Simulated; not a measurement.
# Acceptor Mg_In in InF3 (R-3c), localised or shallow, part 2 of 2

Aim: find out where the hole of Mg_In in InF3 (R-3c) sits and how deep its level is. The trial puts the hole on a neighbouring F atom. The model is a cell of 144 host atoms with 1 In taken out and 1 Mg put in.

Plane-wave PAW DFT, PBE0; relaxation of all atoms of a supercell.

So far. Step 2 (Relaxation with the hole, PBE0): Largest moments: 0.48 μB on F72, 0.47 μB on F115 and 0.01 μB on F68. The sizes of the moments in the atoms' spheres add to about 1.0 μB, shared by 2.1 atoms in effect, 99 % of it within 3.2 Å of the largest: the carrier is localised at or next to the trial site. Step 3 (The states that it is compared with): The hole binds F72 and F115 into a pair, 2.81 Å apart without it and 1.96 Å with it.

In doubt: the hybrid run may have settled on a false gap or state (in some of the runs), so the values of those runs are not to be relied on.

## 4. States in the gap, PBE0

Level of this step: plane-wave PAW DFT, PBE0; single point of a supercell.

A single point on the relaxed atoms asks for the levels and how far each is spread.

The input, q0_M1_trap.hyb/input.yaml:

```yaml
crystal:
  checkpoint: "../q0_M1_trap.hrelax.run"
  host: checkpoint
basis:
  ecutwfc: 420
  xc_grid: 2
hamiltonian:
  xc: pbe0
kpoints:
  mp_grid: { grid: [1, 1, 1] }
magnetization:
  spin_polarized: true
  initial_magnetization: 1
  spin_locking: { lock_magnetization: hard }
scf:
  occupations: { method: fermi_dirac, width: 0.01 }
  max_iter: 100
output:
  forces: true
  charged_corrections:
    epsilon: [2.34, 2.34, 2.39]
    static_epsilon: [6.02, 6.02, 6.89]
    defect_position: [0.583333, 0.465236, 0.375]
  eigenvalues: true
  eigenstates: { localisation: true }
  efg: {}
checkpoint:
  read: "../q0_M1_trap.hrelax.run"
  write: "../q0_M1_trap.hyb.run"
  compress: false
  write_wavefunctions: true
  write_every: 100000
```

Run with:

```console
> dft run input.yaml --threads 32 --pin off --max-ram 131891MiB --backend cuda --events-out ev --progress --plain --runs-dir out
```

Numbers of over 12 decimals in the logs are rounded to 6 here.

Log:

```text
[...]
Warning: checkpoint.read: where the exact-exchange loop starts from the saved orbitals it accepts no state on its first cycle, because this run fills its levels by another recipe than the state's run did (scf.occupations, or the total moment that [...]
crystal.checkpoint: the structure is that of <dir>, a `relax` run, at its step 12: its result, under pbe0 at a charge of 0 e; 144 atoms read, 1 with a starting moment; crystal.structure_sha256 for this input is
In: output.efg is read without spin–orbit coupling, which moves field gradients at and beside such atoms by some per cent and up to a factor of two; PAW files take it under magnetization.noncollinear and magnetization.spin_orbit
[...]
Crystal: 144 atoms, lattice volume = 2192.087 Å³
Basis set: ecut = 420 eV, 42811 PW (Γ), exchange–correlation on 240×240×160 points (8 copies of the dense FFT grid, shifted against one another)
Bands: 755, of which v1, the nominal top of the filled ones, is band 611 counted from 1 (610 counted from 0)
Symmetry: 1 space group operations
[...]
k-points: 1
[...]
Stability of the state it starts from, as read at its close in the collinear treatment: not read, because the functional holds exact exchange (a hybrid, or Hartree-Fock), whose exchange loop this test does not read (fock_operator); its run was given moments
[...]
SCF iter   8: F=-285320.351403 eV  HF=-285320.351403 eV  |Δ(HF+E_count)|=   1.19e-7  Δρ=7.97e-7 (↑7.95e-7 ↓7.97e-7)  dr2=3.08e-8  dr2_m=2.49e-9  M=1.000 μB ∫|m|=1.132 μB sched 2.49e-12)  Hψ=5882
SCF 1 converged in 8 iterations: F = -285320.351403 eV  dr2 = 3.08e-8
  Residual-converged pass: ⟨swp⟩=2.0  Hψ=2150  notcnv=0  max |occ|·‖R‖ = 6.1e-6 eV (tolerance 6.7e-6 eV)  dr2=2.92e-8  dr2_m=2.54e-9  dr2_onsite=2.04e-9  max |Δocc| = 0.0e0
[...]
hybrid outer 1: dexx = +4.102e-9 eV, tail = 7.10e-8 eV
[...]
SCF 2 converged in 6 iterations: F = -285320.351403 eV  dr2 = 2.54e-10
[...]
this state was not tested for a lower state beside it, because the functional holds exact exchange (a hybrid, or Hartree-Fock), whose exchange loop this test does not read (fock_operator); [...]
[...]
Magnetization: 1.0000 μB (611.0000 up, 610.0000 down)
Absolute magnetization: 1.1354 μB (∫|ρ↑−ρ↓|, with the PAW one-centre terms)
[...]
Per-site moments (μB) at R_I (Å): [(1.1697848908817523e-9, 0.853177), (1.0407355500384375e-7, 0.853426), (2.3970418723512243e-6, 0.853426), [... 6 left out ...]
Free energy (F): -285320.351403 eV
[...]
Internal energy: -285320.351403 eV  (E = F + TS)
E sigma→0 (E₀):  -285320.351403 eV
Fermi energy:    1.014713 (↑ 2.698820, ↓ 1.012824) eV
[...]
--- Forces (eV/Å), atoms counted from 1 ---
  atom   1  In     0.00025382    -0.00066668     0.00151274
  atom   2  In    -0.00024093    -0.00121560     0.00301001
  [... 4 atoms left out ...]
  [... 138 more lines of this table ...]
  max |Σ_I F_I| component: 4.30e-5 eV/Å
--- PAW observables at the nuclei: V_zz in 10²¹ V/m², potentials from the cell's mean, atoms counted from 1 ---
  [...]
--- Band table (eV) ---
[...]
```

The job ended after 35 s (1 × NVIDIA GB200 with 32 threads of Arm Neoverse V2, shared host; peak memory 4.5 GiB).

In the SCF lines HF is the Harris–Foulkes energy and dr2 the Hartree energy of the density residual, in eV; the loop may stop once dr2 is under the threshold and the program's other checks hold. Hψ counts applications of the Hamiltonian.

States next to the filling edge at the first k-point, on the run's own zero (eigenstates.tsv). The participation number counts the atoms that a state is spread over, of 144; bands count from 0.

| spin | band | energy (eV) | occupation | participation | largest share on | share |
| --- | --- | --- | --- | --- | --- | --- |
| down | 604 | -1.028 | 1.00 | 35.6 | F62 | 0.05 |
| down | 605 | -1.014 | 1.00 | 29.7 | F100 | 0.10 |
| down | 606 | -0.958 | 1.00 | 5.2 | F100 | 0.33 |
| down | 607 | -0.947 | 1.00 | 4.2 | F78 | 0.40 |
| down | 608 | -0.836 | 1.00 | 5.3 | F100 | 0.26 |
| down | 609 | -0.808 | 1.00 | 4.4 | F100 | 0.34 |
| down | 610 | 2.833 | 0.00 | 2.3 | F72 | 0.47 |
| down | 611 | 6.217 | 0.00 | 124.1 | In114 | 0.01 |
| down | 612 | 7.572 | 0.00 | 65.0 | In114 | 0.05 |
| down | 613 | 7.592 | 0.00 | 66.9 | In129 | 0.04 |
| down | 614 | 7.610 | 0.00 | 63.6 | In66 | 0.06 |
| up | 605 | -1.029 | 1.00 | 35.1 | F64 | 0.05 |
| up | 606 | -1.019 | 1.00 | 29.0 | F100 | 0.12 |
| up | 607 | -0.964 | 1.00 | 5.4 | F100 | 0.32 |
| up | 608 | -0.953 | 1.00 | 4.5 | F78 | 0.38 |
| up | 609 | -0.843 | 1.00 | 5.3 | F63 | 0.27 |
| up | 610 | -0.816 | 1.00 | 4.5 | F100 | 0.33 |
| up | 611 | 6.213 | 0.00 | 123.8 | In66 | 0.01 |
| up | 612 | 7.559 | 0.00 | 64.1 | In114 | 0.06 |
| up | 613 | 7.582 | 0.00 | 63.3 | In66 | 0.06 |
| up | 614 | 7.595 | 0.00 | 67.8 | In73 | 0.04 |
| up | 615 | 7.709 | 0.00 | 64.6 | In34 | 0.05 |

Under PBE0 at the zone centre alone, the highest filled state is spin down, spread over 4 of 144 atoms, and the lowest empty one, 3.64 eV above it, is spin down, spread over 2 of 144 atoms.

The largest moments in the atoms' spheres: F72 0.48, F115 0.47, F68 0.01, F67 0.00, F118 0.00, F120 0.00 μB.

Isotropic hyperfine couplings from the contact spin densities (Fermi contact term with core polarisation, no dipolar part), the largest:

| atom | isotope | distance from the centre (Å) | contact spin density (e/Å³) | A (MHz) |
| --- | --- | --- | --- | --- |
| F72 | 19F | 0.30 | 0.989 | 616.3 |
| F115 | 19F | 2.24 | 0.932 | 580.9 |
| In66 | 115In | 2.10 | -0.359 | -52.4 |
| In114 | 115In | 3.80 | -0.251 | -36.6 |
| F117 | 19F | 3.24 | -0.0132 | -8.2 |
| F68 | 19F | 2.68 | 0.0112 | 7.0 |
| F100 | 19F | 3.04 | -0.00947 | -5.9 |
| F116 | 19F | 3.44 | -0.00824 | -5.1 |
| F78 | 19F | 2.87 | -0.00742 | -4.6 |
| F70 | 19F | 3.02 | -0.00458 | -2.9 |

The start from small random displacements ends with the hole localised, shared by F109 and F63, at the same uncorrected energy within 0.02 eV.

## 5. Placing the level against the band edges

A charged cell interacts with its images and has another zero of potential than the host, so place-levels corrects and aligns it with a run of the defect-free crystal.

The input, levels.hyb.yaml:

```yaml
host:
  run: host.hyb.run
states: [q0_M1_trap.hyb.run, qm1.hyb.run, q0_M1.hyb.run]
geometry_from:
  q0_M1_trap.hyb.run: q0_M1_trap.hrelax.run
  qm1.hyb.run: qm1.hrelax.run
  q0_M1.hyb.run: q0_M1.hrelax_smeared.run
  host.hyb.run: host.hrelax.run
chemical_potentials:
  In:
    energy: -5600.967706
    dataset: "<sha256 of the dataset>"
  Mg:
    energy: -1924.226733
    dataset: "<sha256 of the dataset>"
```

Run with:

```console
> dft place-levels levels.hyb.yaml -- --threads 32 --pin off --max-ram 131891MiB
```

Log:

```text
[...]
(0/-1) 1.915 eV above the valence edge, 5.303 eV under the conduction edge
formation energy of charge 0: +1.140 eV with the Fermi level at the valence edge
formation energy of charge -1: +3.056 eV with the Fermi level at the valence edge
  edges by pbe0, gap 7.218 eV; the host is sampled to repeats of 11.50 Å
  the defect's cells are sampled to repeats of 11.50 Å, like sampling
  charge 0: +0.000 eV for its dipole among its images, +0.007 omitted
  charge -1: -285319.3909 eV with its correction of +0.306 eV, at epsilon [6.02, 6.02, 6.89], aligned at sites: -0.0583 eV, mean over 91 atomic sites at or beyond 5.75 Å from the host's site at [0.5833, 0.4563, 0.3751] by the defect at [0.5833, 0.4652, [...]
  charge 0: states[2] (q0_M1.hyb.run) stands 0.000 eV higher, with a moment of 1.00 μB against 1.00
  of the host: a hybrid's levels can ripple along a path where its exchange mesh is coarse, and an extremum then takes the crest, of which none of its warnings tells: converge the edges in the exchange mesh (kpoints.mp_grid)
  of states[0] (q0_M1_trap.hyb.run): its only k-point is the zone centre, where a defect's energies can be off by tenths of an eV or more: see "From the zone centre to a mesh" in the quickstart; stability_check_not_made; [...]
  of states[1] (qm1.hyb.run): how wide its charge is, is not read beside other atoms or cores, and a band state would take no correction. [...]
  of states[2] (q0_M1.hyb.run): its only k-point is the zone centre, where a defect's energies can be off by tenths of an eV or more: see "From the zone centre to a mesh" in the quickstart; [...]
```

Wall time 0.26 s (32 threads).

The (0/−1) level lies 1.92 eV above the valence top, in a gap of 7.22 eV.

## 6. Koopmans check

With the atoms held, the hole is filled again. If the energy is linear in the filling of the trapped state, its one-particle level equals the difference of the two total energies; the miss tells whether the cure for self-interaction is too weak or too strong.

The input, vertical.hyb.yaml:

```yaml
host:
  run: host.hyb.run
states: [q0_M1_trap.hyb.run, qm1.hyb.run, q0_M1.hyb.run]
geometry_from:
  q0_M1_trap.hyb.run: q0_M1_trap.hrelax.run
  qm1.hyb.run: qm1.hrelax.run
  q0_M1.hyb.run: q0_M1.hrelax_smeared.run
  host.hyb.run: host.hrelax.run
  q0_M1_trap.hyb.at_qm1.run: q0_M1_trap.hrelax.run
  q0_M1.hyb.at_qm1.run: q0_M1.hrelax_smeared.run
chemical_potentials:
  In:
    energy: -5600.967706
    dataset: "<sha256 of the dataset>"
  Mg:
    energy: -1924.226733
    dataset: "<sha256 of the dataset>"
epsilon: [2.34, 2.34, 2.39]
static_epsilon: [6.02, 6.02, 6.89]
vertical:
  - { from: q0_M1_trap.hyb.run, to: q0_M1_trap.hyb.at_qm1.run, alignment: { sites: { defect_position: [0.583333, 0.465236, 0.375] } } }
  - { from: q0_M1.hyb.run, to: q0_M1.hyb.at_qm1.run, alignment: { sites: { defect_position: [0.583333, 0.465236, 0.375] } } }
```

Run with:

```console
> dft place-levels vertical.hyb.yaml -- --threads 32 --pin off --max-ram 131891MiB
```

Log:

```text
[...]
(0/-1) 1.915 eV above the valence edge, 5.303 eV under the conduction edge
formation energy of charge 0: +1.140 eV with the Fermi level at the valence edge
formation energy of charge -1: +3.056 eV with the Fermi level at the valence edge
vertical 0 to -1: -2.303 eV against the conduction edge, +4.915 eV against the valence edge
  from vertical[0].from (q0_M1_trap.hyb.run) to vertical[0].to (q0_M1_trap.hyb.at_qm1.run): correction +0.743 eV (with +0.006 eV of the moments' energy among images, +0.000 omitted), at epsilon [2.34, 2.34, 2.39]; [...]
  one-particle level at charge 0: +3.856 eV over the valence edge, correction +0.068 eV
  of that level: its mesh has one k-point along a cell vector, or a list of points, so that it can be tenths of an eV off: output.eigenstates.nscf_kmesh removes part of the error, and two divisions an axis in kpoints.mp_grid remove most of it
  one-particle level at charge -1: +5.839 eV over the valence edge, correction +1.418 eV
[...]
one-particle level at charge 0: +3.824 eV over the valence edge, correction -0.008 eV
[...]
one-particle level at charge -1: +5.999 eV over the valence edge, correction +1.541 eV
[...]
edges by pbe0, gap 7.218 eV; the host is sampled to repeats of 11.50 Å
  the defect's cells are sampled to repeats of 11.50 Å, like sampling
  charge 0: +0.000 eV for its dipole among its images, +0.007 omitted
[...]
of vertical[0].from (q0_M1_trap.hyb.run): its only k-point is the zone centre, where a defect's energies can be off by tenths of an eV or more: see "From the zone centre to a mesh" in the quickstart; stability_check_not_made; [...]
  of vertical[0].to (q0_M1_trap.hyb.at_qm1.run): its only k-point is the zone centre, where a defect's energies can be off by tenths of an eV or more: see "From the zone centre to a mesh" in the quickstart; [...]
  of vertical[1].from (q0_M1.hyb.run): its only k-point is the zone centre, where a defect's energies can be off by tenths of an eV or more: see "From the zone centre to a mesh" in the quickstart; [...]
  of vertical[1].to (q0_M1.hyb.at_qm1.run): its only k-point is the zone centre, where a defect's energies can be off by tenths of an eV or more: see "From the zone centre to a mesh" in the quickstart; [...]
```

Elapsed: 0.53 s, on 32 threads.

For the trial state:

| vertical level from total energies (eV) | its correction (eV) | one-particle level at charge 0 (eV) | at charge −1 (eV) |
| --- | --- | --- | --- |
| 4.92 | 0.74 | 3.86 | 5.84 |

All above the valence top and corrected for the images. The level at charge 0 misses the vertical level by 1.06 eV. The state from the random start, at the same energy, misses by 1.16 eV.

## 7. Relaxing again with PBEsol

The relaxed structure is now handed to a plain semilocal functional and relaxed again, to see what is left without exact exchange or U. The start is the structure of PBE0.

q0_M1_trap.semirelax/input.yaml, as its differences from q0_M1_trap.hyb/input.yaml of step 4:

```diff
@@ -7,3 +7,3 @@
 hamiltonian:
-  xc: pbe0
+  xc: pbesol
 kpoints:
@@ -23,8 +23,9 @@
     defect_position: [0.583333, 0.465236, 0.375]
-  eigenvalues: true
-  eigenstates: { localisation: true }
-  efg: {}
+relax:
+  f_tol: 0.02
+  max_steps: 60
+  escape_saddle: false
 checkpoint:
   read: "../q0_M1_trap.hrelax.run"
-  write: "../q0_M1_trap.hyb.run"
+  write: "../q0_M1_trap.semirelax.run"
   compress: false
```

Run with:

```console
> dft run input.yaml --threads 32 --pin off --max-ram 131891MiB --backend cuda --events-out ev --progress --plain --runs-dir out
```

It took 20 s on 1 × NVIDIA GB200 with 32 threads; peak memory 3.7 GiB; 82 s of CPU time.

The relaxation took 10 steps and gained 0.32 eV, a gain that holds the host's own adjustment to the other functional too.

From the single point at the end of this step. Largest moments: 0.14 μB on F72, 0.14 μB on F100 and 0.14 μB on F115. The sizes of the moments in the atoms' spheres add to about 0.9 μB, shared by 8.1 atoms in effect, 73 % of it within 3.2 Å of the largest: the carrier is localised on one shell of atoms, which holds 86 %. The state that began from random displacements ends this step with the hole localised, on one shell of atoms, most on F109, at the same uncorrected energy within 0.02 eV.

The level goes from 1.92 eV (PBE0) to 0.61 eV, and the gap from 7.22 to 4.17 eV.

## 8. Atoms held, PBE0 (α = 0.1)

With the atoms held, the share of exact exchange is changed, to see how the carrier and its level follow it.

q0_M1_trap.hyb2/input.yaml, as its differences from q0_M1_trap.semirelax/input.yaml of step 7:

```diff
@@ -7,3 +7,3 @@
 hamiltonian:
-  xc: pbesol
+  xc: { preset: pbe0, exx: 0.1 }
 kpoints:
@@ -23,9 +23,8 @@
     defect_position: [0.583333, 0.465236, 0.375]
-relax:
-  f_tol: 0.02
-  max_steps: 60
-  escape_saddle: false
+  eigenvalues: true
+  eigenstates: { localisation: true }
+  efg: {}
 checkpoint:
   read: "../q0_M1_trap.hrelax.run"
-  write: "../q0_M1_trap.semirelax.run"
+  write: "../q0_M1_trap.hyb2.run"
   compress: false
```

It took 33 s on 1 × NVIDIA GB200 with 32 threads; peak memory 4.4 GiB.

Largest moments: 0.47 μB on F72, 0.45 μB on F115 and 0.01 μB on F68. The sizes of the moments in the atoms' spheres add to about 1.0 μB, shared by 2.2 atoms in effect, 99 % of it within 3.2 Å of the largest: the carrier is localised at or next to the trial site. The state that began from random displacements ends this step with the hole localised, shared by F109 and F63, at the same uncorrected energy within 0.02 eV.

The level goes from 1.92 eV (PBE0) to 1.00 eV, and the gap from 7.22 to 5.50 eV.

## 9. All levels of theory side by side

| level of theory | atoms | gap (eV) | atoms that share the moment | localised | level (0/−1) above the valence top (eV) | Koopmans miss (eV) | time for the trial state |
| --- | --- | --- | --- | --- | --- | --- | --- |
| PBE0 † | relaxed | 7.22 | 2.1 | yes | 1.92 | -1.06 | 5.4 min |
| PBEsol | relaxed | 4.17 | 8.1 | on a shell | 0.61 | - | 27 s |
| PBE0 (α = 0.1) † | held | 5.50 | 2.2 | yes | 1.00 | -1.90 | 33 s |

† Here the hybrid relaxation or its single point carries a warning about the state that it reached (a narrow gap in its semilocal warm-up or between frontier levels), so a lower state with the carrier may exist.

## 10. Summary of results

| Quantity | Value |
| --- | --- |
| carrier localised (PBEsol) | on a shell of atoms |
| state found, lowest state in doubt (PBE0) | localised |

What this shows: With PBE0 the hole is bound, shared by F72 and F115, and (0/−1) lies 1.92 eV above the valence top, a deep level. The hybrid relaxation or its single point carries a warning about the state that it reached (a narrow gap in its semilocal warm-up or between frontier levels), so a lower state with the carrier may exist; the numbers describe the state found. The hole binds F72 and F115 into a pair, 2.81 Å apart without it and 1.96 Å with it (PBE0). It stays bound at every relaxed level of theory in the table, but with PBEsol it spreads over a whole shell of atoms and the trapped, distorted form is gone. None of the 2 settings checked meets the Koopmans condition; the smallest miss is 1.06 eV (PBE0), in the direction of too weak a cure for self-interaction, so trapping is likely understated there. The start from small random displacements ends with the hole localised, shared by F109 and F63, at the same uncorrected energy within 0.02 eV. A relaxation step took 24 s with PBE0 and 2 s with PBEsol. One trial site was relaxed beside one random start, so another site or form can lie lower. Keep in mind: sampling at the zone centre alone can move energies of charged and open-shell states by tenths of an eV or more in cells of this size; spin–orbit coupling, which can matter with heavy atoms, is left out.

[Logs are printed without paths, hosts, clocks, repeated set-up lines and the standing remarks that a program may print on its own settings, such as how far it seeks lower states.]

[Hosts, paths, dates, database ids (printed as entryN), source tags and the programs' standing remarks are cut or masked in the printed files.]

[For some hosts the program warned that the k-mesh of the response run may be too coarse for force constants and the static dielectric constant; such warnings are not shown here.]
